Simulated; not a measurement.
# Co: exchange against doping, a fit and a prediction

How does one exchange coupling of Co follow doping? One row of the series is withheld as a test of the fit.

Method: LDA; plane-wave spin-polarised DFT, collinear, default PAW files, exchange couplings from one run's states.

In doubt: couplings from runs with rigid moments are approximate, which bears on exchange couplings and what follows from them; warnings of the run leave room for a lower electronic state (in some of the runs), so energies may not be the lowest and differences between runs may mislead.

## 1. The starting structure

It takes space group P6_3/mmc (No. 194, hexagonal). Conventional cell: a = 2.471 Å, b = 2.471 Å, c = 8.088 Å, α = 90.00°, β = 90.00°, γ = 120.00°. Nearest to Co lie 12 Co at 2.47 Å. Co has 12 Co at 2.47 Å nearest.

## 2. The reference run

input.yaml

```yaml
crystal:
  lattice:
    - [2.4705617809, 0.0, 0.0]
    - [-1.2352808905, 2.1395692639, 0.0]
    - [0.0, 0.0, 8.0882338]
  atoms:
    - { symbol: Co, position: [0.0, 0.0, 0.0], spin: 1.6 }
    - { symbol: Co, position: [0.33333333, 0.66666667, 0.25], spin: 1.6 }
    - { symbol: Co, position: [0.0, 0.0, 0.5], spin: 1.6 }
    - { symbol: Co, position: [0.66666667, 0.33333333, 0.75], spin: 1.6 }
magnetization:
  spin_polarized: true
kpoints:
  mp_grid: { grid: [20, 20, 6] }
  band_path:
    path:
      - [0.0, 0.0, 0.0]
      - [0.5, 0.0, 0.0]
      - [0.3333333333, 0.3333333333, 0.0]
      - [0.0, 0.0, 0.0]
      - [0.0, 0.0, 0.5]
      - [0.5, 0.0, 0.5]
      - [0.3333333333, 0.3333333333, 0.5]
    npoints: 11
hamiltonian:
  xc: lda
scf:
  occupations: { method: fermi_dirac, width: 0.05 }
  lower_state_search: "off"
output:
  write_bands: true
  eigenstates:
    nscf_kmesh: { grid: [20, 20, 6] }
    top_band: c68
    exchange_couplings: { magnetic: [{ species: Co }] }
checkpoint:
  read: ground.run
```

Started as:

```
dft run input.yaml --threads 2 --pin off --max-ram 5120MiB --backend cpu --events-out ev --progress --plain --runs-dir out
```

Numbers of over 12 decimals in the logs are rounded to 6 here.

The log of the run:

```text
[...]
k-point 0 ↑: bands = [... 30 lower, 16.2707, 16.9367, 16.9367, 17.2695, 17.2695, 17.5749, 17.5749, 17.9787, ... 7 higher]
  k-point 1 ↑: bands = [... 30 lower, 16.2475, 16.9633, 16.9633, 17.2456, 17.2456, 17.6118, 17.6118, 17.9568, ... 7 higher]
  k-point 2 ↑: bands = [... 30 lower, 16.1902, 17.0294, 17.0294, 17.1872, 17.1872, 17.3121, 17.6997, 17.6997, ... 7 higher]
  k-point 175 ↓: bands = [... 30 lower, 18.8447, 18.8447, 19.5611, 19.5611, 19.7149, 19.7149, 24.0994, 24.0994, ... 7 higher]
[key lines of the parts left out:]
SCF converged after 2 iterations
Magnetization: 6.3638 μB (37.1819 up, 30.8181 down)
Free energy (F): -20250.913925 eV
Fermi energy:    18.623421 eV
```

Elapsed: 3.2 min, on 2 threads of Arm Neoverse V2, shared host; peak memory 1.1 GiB.

No rotation is typed; constrained moments failed or did not fit here, and the run fell back to rigid ones.

The state is ferromagnetic, the couplings are taken by the formula for rigid moments, and E = −Σ J_ij e_i·e_j over ordered pairs of unit vectors. The series follows the Co–Co pairs at 2.47 Å that are the strongest in this run (other pairs at that distance have 12.1 to 13.4 meV and are not followed). The other runs add or remove electrons against a uniform background charge and converge the same order anew.

## 3. The series

| added electrons n (a cell) | J (meV) | mean-field temperature (K) | largest moment (μB) | cheapest rotation on the mesh | gap |
| --- | --- | --- | --- | --- | --- |
| -1 | 14.96 | 1547 | 1.86 | not negative | none |
| -0.4 | ? | ? | ? | ? | ? |
| 0 | 13.9 | 1461 | 1.65 | not negative | none |
| +0.4 | 13.16 | 1393 | 1.56 | not negative | none |

The cheapest rotation is the lowest energy of a small turn of the moments; a negative one marks a state that is not the lowest by its couplings. Wanted: J at added electrons n = -0.4.

## 4. The fit

J follows the band filling; over a short range a straight line is the first thing to try: |J| = a + b n.

| x = n | y = \|J\| | x − x̄ | y − ȳ | fit |
| --- | --- | --- | --- | --- |
| -1 | 14.96 | -0.8 | 0.953 | 15.00 |
| 0 | 13.9 | 0.200 | -0.107 | 13.76 |
| 0.4 | 13.16 | 0.6 | -0.847 | 13.26 |

With x̄ = -0.2000 and ȳ = 14.01, least squares gives b = Σ(x − x̄)(y − ȳ)/Σ(x − x̄)² = -1.242 and a = ȳ − b x̄ = 13.76. At x = -0.4 the line gives y = 14.26, so J = 14.3 meV.

## 5. Summary of results

```json
{"J predicted by the fit": "14.3 meV", "J of the withheld run": "14.4 meV", "mean-field temperature of the withheld run": "1518 K", "largest moment of the withheld run": "1.73 μB", "its cheapest rotation and gap": "not negative, none"}
```

The fit predicts 14.3 meV, and the withheld run gave 14.4 meV: a miss of 1.1 %. The line holds the rows used within 2 % of J. The size of J changes by -1.2 meV for each added electron a cell. At -1 another pair is stronger than the one followed.

To bear in mind: Couplings at rigid moments can miss size and sign. Doping is by a uniform background charge. Temperatures are mean-field values for classical spins, which lie above the model's own transition. Against total energies, these couplings put the other orders at 121 meV («antiferro ++−−», self-consistent 99) a magnetic atom above «ferro ++++» (free energies at a smearing of 0.05 eV; pairs out to 6.4 Å, the last 1 Å of which moves the sums by up to 6.8 meV; q in fractions of the reciprocal vectors of the smallest cell). Against total energies, removing the moments altogether costs 151 meV a magnetic atom in free energy at this smearing and 157 meV at zero width, no more than the order of the 189 meV that disordering costs in the model, so a model of fixed moments is doubtful. The cell is a computed entry of a database, at its computed volume; whether it is the phase that this substance takes at low temperature was not checked, so the results belong to this structure alone. The program's own search for lower states was off in the run that this rests on.

[Logs and program files are shortened in this print: banners, set-up blocks, solver, clock and traceback lines can be left out without a mark of their own.]

[Logs are printed without paths, hosts, clocks, repeated set-up lines and the standing remarks that a program may print on its own settings, such as how far it seeks lower states.]

[Hosts, paths, dates, database ids (printed as entryN), source tags and the programs' standing remarks are cut or masked in the printed files.]

[Where a cell is said to come from a database of computed structures, the database is the Materials Project.]
